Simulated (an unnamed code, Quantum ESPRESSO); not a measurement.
# BP (P6_3mc): modes at Γ and the response to a field, part 2 of 4

Aim: the zone-centre modes of BP (P6_3mc).

Quantum ESPRESSO 7.5; DFT LDA, scalar-relativistic, plane waves, JTH PAW pseudopotentials.

So far. Step 2 (A first look): A gap of 0.91 eV opens on this mesh, so the crystal is taken as an insulator; the start stands at -4.8 GPa. Step 4 (Ground state): The cell stands at -0.015 GPa, close enough for phonons. The relaxed cell has a = 3.157, c = 5.239 Å (conventional setting).

### Step 5. Linear response at Γ

At q = 0 one unit cell holds all displacements; symmetry groups them into irreducible representations that are solved one by one. The response to a field gives ε∞ and the Born charges, which polar modes need.

File ph.in:

```
phonons
 &inputph
    prefix='x',
    outdir='./tmp',
    fildyn='g.dyn',
    tr2_ph=1.0d-18,
    epsil=.true.,
 /
0.000000000 0.000000000 0.000000000
```

Launch:

```bash
$ OMP_NUM_THREADS=1 mpirun -n 4 ph.x -nk 4 -in ph.in > ph.out
```

The program printed:

```text
[banners, grids, parts of the stress and lines that vanish by symmetry left out]
[banner, memory and clock lines left out]
Program PHONON v.7.5

     ./tmp/x.save/

     file B.upf: wavefunction(s)  2S 0S 2P 0P renormalized
     file P.upf: wavefunction(s)  0S 0P renormalized

     IMPORTANT: XC functional enforced from input :
     Exchange-correlation= PW
                           (   1   4   0   0   0   0   0)
     Any further DFT definition will be discarded
     Please, verify this is what you really want

     G-vector sticks info

     Check: negative core charge=   -0.000002

     negative rho (up, down):  1.416E-03 0.000E+00
     Reading collected, re-writing distributed wavefunctions in ./tmp/

     Number and degeneracy of irreps per q-point
       N         xq(1)         xq(2)         xq(3)   N irreps
       1   0.000000000   0.000000000   0.000000000       8
        1   1   1   1   2   2   2   2

     Calculation of q =    0.0000000   0.0000000   0.0000000

     phonons

     bravais-lattice index     =            0
     lattice parameter (alat)  =       5.9663  a.u.
     unit-cell volume          =     305.1753 (a.u.)^3
     number of atoms/cell      =            4
     number of atomic types    =            2
     kinetic-energy cut-off    =      40.0000  Ry
     charge density cut-off    =     200.0000  Ry
     convergence threshold     =      1.0E-18
     beta                      =       0.7000
     number of iterations used =            4
     Exchange-correlation= PW
                           (   1   4   0   0   0   0   0)

     celldm(1)=    5.96627  celldm(2)=    0.00000  celldm(3)=    0.00000
     celldm(4)=    0.00000  celldm(5)=    0.00000  celldm(6)=    0.00000

     crystal axes: (cart. coord. in units of alat)
               a(1) = (  1.0000  0.0000  0.0000 )
               a(2) = ( -0.5000  0.8660  0.0000 )
               a(3) = (  0.0000  0.0000  1.6592 )

     reciprocal axes: (cart. coord. in units 2 pi/alat)
               b(1) = (  1.0000  0.5774 -0.0000 )
               b(2) = (  0.0000  1.1547  0.0000 )
               b(3) = (  0.0000 -0.0000  0.6027 )

     Atoms inside the unit cell:

     Cartesian axes

     site n.  atom      mass           positions (alat units)
        1  B      10.8100   tau(    1) = (    0.50000    0.28868    0.83038  )
        2  B      10.8100   tau(    2) = (   -0.00000    0.57735    0.00076  )
        3  P      30.9738   tau(    3) = (    0.50000    0.28868    1.45107  )
        4  P      30.9738   tau(    4) = (   -0.00000    0.57735    0.62145  )

     Computing dynamical matrix for
                    q = (   0.0000000   0.0000000   0.0000000 )

     13 Sym.Ops. (with q -> -q+G )

     G cutoff =  180.3336  (  14547 G-vectors)     FFT grid: ( 27, 27, 48)
     G cutoff =  144.2669  (  10347 G-vectors)  smooth grid: ( 25, 25, 40)
     number of k points=    36
                       cart. coord. in units 2pi/alat
        k(    1) = (   0.0000000   0.0000000   0.0000000), wk =   0.0061728
        k(    2) = (   0.0000000   0.0000000   0.1506714), wk =   0.0123457
        k(    3) = (   0.0000000   0.0000000  -0.3013428), wk =   0.0061728
        [... further k-points left out ...]

     PseudoPot. # 1 for B  read from file:
     ./pseudo/B.upf
     Pseudo is Projector augmented-wave + core cor, Zval =  3.0
     Shape of augmentation charge: SINC**2
     Using radial grid of  906 points,  4 beta functions with:
                l(1) =   0
                l(2) =   0
                l(3) =   1
                l(4) =   1
     Q(r) pseudized with 0 coefficients

     PseudoPot. # 2 for P  read from file:
     ./pseudo/P.upf
     Pseudo is Projector augmented-wave + core cor, Zval =  5.0
     Shape of augmentation charge: SINC**2
     Using radial grid of  994 points,  4 beta functions with:
                l(1) =   0
                l(2) =   0
                l(3) =   1
                l(4) =   1
     Q(r) pseudized with 0 coefficients

     Mode symmetry, C_6v (6mm)  point group:

     Electric field:
     Dielectric constant
     Born effective charges as d Force / d E

     Atomic displacements:
     There are    8 irreducible representations

     Representation     1      1 modes -  To be done

     Representation     2      1 modes -  To be done

     Representation     3      1 modes -  To be done

     Representation     4      1 modes -  To be done

     Representation     5      2 modes -  To be done

     Representation     6      2 modes -  To be done

     Representation     7      2 modes -  To be done

     Representation     8      2 modes -  To be done

     Alpha used in Ewald sum =   2.0000

     negative rho (up, down):  1.416E-03 0.000E+00

     Electric Fields Calculation

      thresh= 1.000E-02 alpha_mix =  0.700 |ddv_scf|^2 =  2.789E-07

      thresh= 5.281E-05 alpha_mix =  0.700 |ddv_scf|^2 =  6.300E-09

      thresh= 7.937E-06 alpha_mix =  0.700 |ddv_scf|^2 =  3.070E-10

      thresh= 1.752E-06 alpha_mix =  0.700 |ddv_scf|^2 =  5.455E-11

      thresh= 7.386E-07 alpha_mix =  0.700 |ddv_scf|^2 =  1.776E-13

      thresh= 4.215E-08 alpha_mix =  0.700 |ddv_scf|^2 =  8.053E-15

      thresh= 8.974E-09 alpha_mix =  0.700 |ddv_scf|^2 =  6.174E-17

      thresh= 7.858E-10 alpha_mix =  0.700 |ddv_scf|^2 =  9.342E-19

     End of electric fields calculation

          Dielectric constant in cartesian axis

          (       9.154434983       0.000000000       0.000000000 )
          (       0.000000000       9.154434981       0.000000000 )
          (       0.000000000       0.000000000       9.394383486 )

          Effective charges (d Force / dE) in cartesian axis without acoustic sum rule applied (asr)

           atom    1  B     Mean Z*:       -0.66186
      Ex  (       -0.66835       -0.00000        0.00000 )
      Ey  (        0.00000       -0.66835        0.00000 )
      Ez  (        0.00000        0.00000       -0.64887 )
           atom    2  B     Mean Z*:       -0.66186
      Ex  (       -0.66835       -0.00000        0.00000 )
      Ey  (       -0.00000       -0.66835        0.00000 )
      Ez  (        0.00000       -0.00000       -0.64887 )
           atom    3  P     Mean Z*:        0.64564
      Ex  (        0.63400       -0.00000        0.00000 )
      Ey  (       -0.00000        0.63400       -0.00000 )
      Ez  (        0.00000        0.00000        0.66894 )
           atom    4  P     Mean Z*:        0.64564
      Ex  (        0.63400       -0.00000        0.00000 )
      Ey  (       -0.00000        0.63400        0.00000 )
      Ez  (        0.00000        0.00000        0.66894 )

          Effective charges Sum: Mean:       -0.03243
             -0.06872       -0.00000        0.00000
             -0.00000       -0.06872        0.00000
              0.00000        0.00000        0.04014

          Effective charges (d Force / dE) in cartesian axis with asr applied:
           atom    1  B     Mean Z*:       -0.65375
      E*x (       -0.65118        0.00000       -0.00000 )
      E*y (        0.00000       -0.65118        0.00000 )
      E*z (        0.00000        0.00000       -0.65890 )
           atom    2  B     Mean Z*:       -0.65375
      E*x (       -0.65118        0.00000       -0.00000 )
      E*y (        0.00000       -0.65118        0.00000 )
      E*z (        0.00000       -0.00000       -0.65890 )
           atom    3  P     Mean Z*:        0.65375
      E*x (        0.65118       -0.00000       -0.00000 )
      E*y (       -0.00000        0.65118       -0.00000 )
      E*z (        0.00000        0.00000        0.65890 )
           atom    4  P     Mean Z*:        0.65375
      E*x (        0.65118       -0.00000        0.00000 )
      E*y (        0.00000        0.65118        0.00000 )
      E*z (        0.00000        0.00000        0.65890 )

     Representation #   1 mode #   1

     Self-consistent Calculation

      thresh= 1.000E-02 alpha_mix =  0.700 |ddv_scf|^2 =  2.224E-07

      thresh= 4.716E-05 alpha_mix =  0.700 |ddv_scf|^2 =  5.220E-09

      thresh= 7.225E-06 alpha_mix =  0.700 |ddv_scf|^2 =  5.538E-10

      thresh= 2.353E-06 alpha_mix =  0.700 |ddv_scf|^2 =  7.721E-11

      thresh= 8.787E-07 alpha_mix =  0.700 |ddv_scf|^2 =  2.958E-13

      thresh= 5.438E-08 alpha_mix =  0.700 |ddv_scf|^2 =  1.035E-14

[...]
End of self-consistent calculation

     Convergence has been achieved

     Representation #   2 mode #   2

     Self-consistent Calculation

[...]
End of self-consistent calculation

     Convergence has been achieved

     Representation #   3 mode #   3

     Self-consistent Calculation

[...]
End of self-consistent calculation

     Convergence has been achieved

     Representation #   4 mode #   4

     Self-consistent Calculation

[...]
End of self-consistent calculation

     Convergence has been achieved

     Representation #   5 modes #   5   6

     Self-consistent Calculation

[...]
End of self-consistent calculation

     Convergence has been achieved

     Representation #   6 modes #   7   8

     Self-consistent Calculation

[...]
End of self-consistent calculation

     Convergence has been achieved

     Representation #   7 modes #   9  10

     Self-consistent Calculation

[...]
End of self-consistent calculation

     Convergence has been achieved

     Representation #   8 modes #  11  12

     Self-consistent Calculation

      thresh= 1.000E-02 alpha_mix =  0.700 |ddv_scf|^2 =  9.500E-08

      thresh= 3.082E-05 alpha_mix =  0.700 |ddv_scf|^2 =  2.884E-09

      thresh= 5.371E-06 alpha_mix =  0.700 |ddv_scf|^2 =  7.407E-11

      thresh= 8.606E-07 alpha_mix =  0.700 |ddv_scf|^2 =  3.335E-13

      thresh= 5.775E-08 alpha_mix =  0.700 |ddv_scf|^2 =  4.435E-15

      thresh= 6.660E-09 alpha_mix =  0.700 |ddv_scf|^2 =  6.921E-17

      thresh= 8.319E-10 alpha_mix =  0.700 |ddv_scf|^2 =  3.603E-19

     End of self-consistent calculation

     Convergence has been achieved

     Number of q in the star =    1
     List of q in the star:
          1   0.000000000   0.000000000   0.000000000

          Dielectric constant in cartesian axis

          (       9.154434983       0.000000000       0.000000000 )
          (       0.000000000       9.154434981       0.000000000 )
          (       0.000000000       0.000000000       9.394383486 )

          Effective charges (d Force / dE) in cartesian axis without acoustic sum rule applied (asr)

           atom    1  B     Mean Z*:       -0.66186
      Ex  (       -0.66835       -0.00000        0.00000 )
      Ey  (        0.00000       -0.66835        0.00000 )
      Ez  (        0.00000        0.00000       -0.64887 )
           atom    2  B     Mean Z*:       -0.66186
      Ex  (       -0.66835       -0.00000        0.00000 )
      Ey  (       -0.00000       -0.66835        0.00000 )
      Ez  (        0.00000       -0.00000       -0.64887 )
           atom    3  P     Mean Z*:        0.64564
      Ex  (        0.63400       -0.00000        0.00000 )
      Ey  (       -0.00000        0.63400       -0.00000 )
      Ez  (        0.00000        0.00000        0.66894 )
           atom    4  P     Mean Z*:        0.64564
      Ex  (        0.63400       -0.00000        0.00000 )
      Ey  (       -0.00000        0.63400        0.00000 )
      Ez  (        0.00000        0.00000        0.66894 )

          Effective charges Sum: Mean:       -0.03243
             -0.06872       -0.00000        0.00000
             -0.00000       -0.06872        0.00000
              0.00000        0.00000        0.04014

          Effective charges (d Force / dE) in cartesian axis with asr applied:
           atom    1  B     Mean Z*:       -0.65375
      E*x (       -0.65118        0.00000       -0.00000 )
      E*y (        0.00000       -0.65118        0.00000 )
      E*z (        0.00000        0.00000       -0.65890 )
           atom    2  B     Mean Z*:       -0.65375
      E*x (       -0.65118        0.00000       -0.00000 )
      E*y (        0.00000       -0.65118        0.00000 )
      E*z (        0.00000       -0.00000       -0.65890 )
           atom    3  P     Mean Z*:        0.65375
      E*x (        0.65118       -0.00000       -0.00000 )
      E*y (       -0.00000        0.65118       -0.00000 )
      E*z (        0.00000        0.00000        0.65890 )
           atom    4  P     Mean Z*:        0.65375
      E*x (        0.65118       -0.00000        0.00000 )
      E*y (        0.00000        0.65118        0.00000 )
      E*z (        0.00000        0.00000        0.65890 )

     Diagonalizing the dynamical matrix

     q = (    0.000000000   0.000000000   0.000000000 )

 **************************************************************************
     freq (    1) =      -0.013058 [THz] =      -0.435570 [cm-1]
     freq (    2) =      -0.013058 [THz] =      -0.435570 [cm-1]
     freq (    3) =       0.014871 [THz] =       0.496027 [cm-1]
     freq (    4) =       6.385819 [THz] =     213.008000 [cm-1]
     freq (    5) =       6.385819 [THz] =     213.008000 [cm-1]
     freq (    6) =      15.600937 [THz] =     520.391233 [cm-1]
     freq (    7) =      23.287851 [THz] =     776.799082 [cm-1]
     freq (    8) =      23.444899 [THz] =     782.037667 [cm-1]
     freq (    9) =      23.444899 [THz] =     782.037667 [cm-1]
     freq (   10) =      24.263049 [THz] =     809.328195 [cm-1]
     freq (   11) =      24.570533 [THz] =     819.584749 [cm-1]
     freq (   12) =      24.570533 [THz] =     819.584749 [cm-1]
 **************************************************************************

     Mode symmetry, C_6v (6mm)  point group:

     freq (   1-   2) =         -0.4  [cm-1]   --> E_1             I+R
     freq (   3-   3) =          0.5  [cm-1]   --> A_1             I+R
     freq (   4-   5) =        213.0  [cm-1]   --> E_2             R
     freq (   6-   6) =        520.4  [cm-1]   --> B_1
     freq (   7-   7) =        776.8  [cm-1]   --> B_1
     freq (   8-   9) =        782.0  [cm-1]   --> E_2             R
     freq (  10-  10) =        809.3  [cm-1]   --> A_1             I+R
     freq (  11-  12) =        819.6  [cm-1]   --> E_1             I+R
```

This step gave:

| Property | Result |
| --- | --- |
| miss of the charge sum rule | 0.06870 e |
| largest acoustic frequency at the zone centre before the sum rule | 0.5 cm⁻¹ |
| highest optical zone-centre mode (no LO-TO term) | 819.6 cm⁻¹ |
| lowest optical zone-centre mode | 213.0 cm⁻¹ |
| mean high-frequency dielectric constant | 9.234 |
| largest Born charge in size (third of the trace) | 0.6619 e |

Born charge (rows field, columns displacement), before the sum rule (e), principal values of the symmetric part by kind of site:

```
atom  atoms with these values      low   middle     high     mean
  B1                        2  -0.6684  -0.6684  -0.6489  -0.6619
  P3                        2   0.6340   0.6340   0.6689   0.6456
```

In full for B1:

```
-0.6684  0.0000  0.0000
 0.0000 -0.6684  0.0000
 0.0000  0.0000 -0.6489
```

High-frequency dielectric tensor:

```
9.15 0.00 0.00
0.00 9.15 0.00
0.00 0.00 9.39
```

The acoustic modes at Γ come out as far as 0.5 cm⁻¹ from zero, where they should vanish, a small numerical error; the Born charges miss their sum rule by 0.069 e, too much: mesh or cutoff is short for the field response.

### Step 6. Zone-centre analysis

A rigid shift of the crystal must cost nothing, but grids and finite bases break this; the acoustic sum rule is imposed before the matrix is diagonalised again. With Born charges the intensities follow, and the static dielectric tensor.

File dynmat.in:

```
 &input
    fildyn='g.dyn',
    asr='simple',
    fileig='dynmat.eig',
    lperm=.true.,
 /
```

Launch:

```bash
$ dynmat.x -in dynmat.in > dynmat.out
```

The program printed:

```text
[banner, memory and clock lines left out]
Program DYNMAT v.7.5

     Reading Dynamical Matrix from file g.dyn
     ...Force constants read
     ...epsilon and Z* read
     A direction for q was not specified:TO-LO splitting will be absent

     Polarizability (A^3 units)
     multiply by 0.267037 for Clausius-Mossotti correction
        29.345180    0.000000    0.000000
         0.000000   29.345180    0.000000
         0.000000    0.000000   30.208678

     IR activities are in (D/A)^2/amu units

# mode   [cm-1]    [THz]      IR
    1     -0.00   -0.0000    0.0000
    2      0.00    0.0000    0.0000
    3      0.00    0.0000    0.0000
    4    213.01    6.3858    0.0000
    5    213.01    6.3858    0.0000
    6    520.39   15.6009    0.0000
    7    776.80   23.2879    0.0000
    8    782.04   23.4449    0.0000
    9    782.04   23.4449    0.0000
   10    809.33   24.2630    2.5000
   11    819.58   24.5705    2.4416
   12    819.58   24.5705    2.4416

Electronic dielectric permittivity tensor (relative, adimensional)
         9.154435    0.000000    0.000000
         0.000000    9.154435    0.000000
         0.000000    0.000000    9.394383

 ... with zone-center polar mode contributions
         9.325868    0.000000   -0.000000
         0.000000    9.325868   -0.000000
        -0.000000   -0.000000    9.574388

4 [cm-1]
[end of the log left out, with the tail of the file of modes that dynmat.x writes under the same name]
```

This step gave:

```
mean static dielectric constant : 9.409
```

Unit eigenvectors of the mass-weighted matrix after the sum rule; no LO-TO term. The modes at Γ (shares of kinetic energy by element, %):

```
mode  frequency (cm⁻¹)  symmetry  B %  P %
   1               0.0  acoustic   26   74
   2               0.0  acoustic   26   74
   3               0.0  acoustic   26   74
   4             213.0        E2   24   76
   5             213.0        E2   24   76
   6             520.4        B1    0  100
   7             776.8        B1  100    0
   8             782.0        E2   76   24
   9             782.0        E2   76   24
  10             809.3        A1   74   26
  11             819.6        E1   74   26
  12             819.6        E1   74   26
```

Displacements in mode 4 (213.0 cm⁻¹), the largest set to 1:
```
B1  -0.95 -0.34  0.00
B2   0.95  0.34  0.00
P3   1.00  0.36  0.00
P4  -1.00 -0.36  0.00
```

Displacements in mode 9 (782.0 cm⁻¹), the largest set to 1:
```
B1   1.00  0.27  0.00
B2  -1.00 -0.27  0.00
P3   0.33  0.09  0.00
P4  -0.33 -0.09  0.00
```

Degenerate modes summed, no LO-TO term. Infrared lines, with heights relative to the strongest:

```csv
position (cm⁻¹),lines merged,label,"IR intensity, relative"
213,2,E2,0.0
520,1,B1,0.0
777,1,B1,0.0
782,2,E2,0.0
809,1,A1,51
820,2,E1,100
```

Static dielectric tensor (ions relaxed, fixed cell):

```
9.33 0.00 0.00
0.00 9.33 0.00
0.00 0.00 9.57
```

The rule moves no optical mode by more than 0.1 cm⁻¹.

### Step 7. Sum rules set otherwise: a sum rule for molecules or wires on a crystal

This rule also removes rotations, which suits molecules and not a crystal; it is tried to see the harm.

File dynmat.in:

```
 &input
    fildyn='g.dyn',
    asr='zero-dim',
    fileig='dynmat.eig',
    lperm=.true.,
 /
```

Launch:

```bash
$ dynmat.x -in dynmat.in > dynmat.out
```

The program printed:

```text
[banner, memory and clock lines left out]
Program DYNMAT v.7.5

     Reading Dynamical Matrix from file g.dyn
     ...Force constants read
     ...epsilon and Z* read
     Acoustic Sum Rule: || Z*(ASR) - Z*(orig)|| =    1.470833E+00
     Acoustic Sum Rule: ||dyn(ASR) - dyn(orig)||=    1.323018E+00
     A direction for q was not specified:TO-LO splitting will be absent

     Polarizability (A^3 units)
     multiply by 0.267037 for Clausius-Mossotti correction
        29.345180    0.000000    0.000000
         0.000000   29.345180    0.000000
         0.000000    0.000000   30.208678

     IR activities are in (D/A)^2/amu units

# mode   [cm-1]    [THz]      IR
    1     -0.00   -0.0000    0.0000
    2     -0.00   -0.0000    0.0000
    3     -0.00   -0.0000    0.0000
    4      0.00    0.0000    0.0000
    5      0.00    0.0000    0.0000
    6      0.00    0.0000    0.0000
    7    227.37    6.8164    0.0001
    8    244.08    7.3173    0.0000
    9    555.39   16.6501    0.0371
   10    782.93   23.4717    0.0007
   11    809.11   24.2564    1.7351
   12    809.33   24.2631    2.5000

Electronic dielectric permittivity tensor (relative, adimensional)
         9.154435    0.000000    0.000000
         0.000000    9.154435    0.000000
         0.000000    0.000000    9.394383

 ... with zone-center polar mode contributions
         9.252561   -0.056653   -0.000000
        -0.056653    9.187144    0.000000
        -0.000000    0.000000    9.574388

[end of the log left out, with the tail of the file of modes that dynmat.x writes under the same name]
```

The program raised no error, yet the settings are not those of a careful run.

The fault: a sum rule for molecules or wires on a crystal; 3 optical modes are projected out to zero frequency, as if they were rotations.

For a crystal the rule has to be 'simple' or 'crystal'.

Zone-centre frequencies as printed; negative means imaginary. Modes:

```csv
mode,frequency (cm⁻¹)
1,0
2,0
3,0
4,0
5,0
6,0
7,227.4
8,244.1
9,555.4
10,782.9
11,809.1
12,809.3
```

(Part 2 of 4 ends here.)

[Host names and launcher messages were left out of these logs when they were recorded.]

[Logs are printed without paths, hosts, clocks, repeated set-up lines and the standing remarks that a program may print on its own settings, such as how far it seeks lower states.]

[Hosts, paths, dates, database ids (printed as entryN), source tags and the programs' standing remarks are cut or masked in the printed files.]
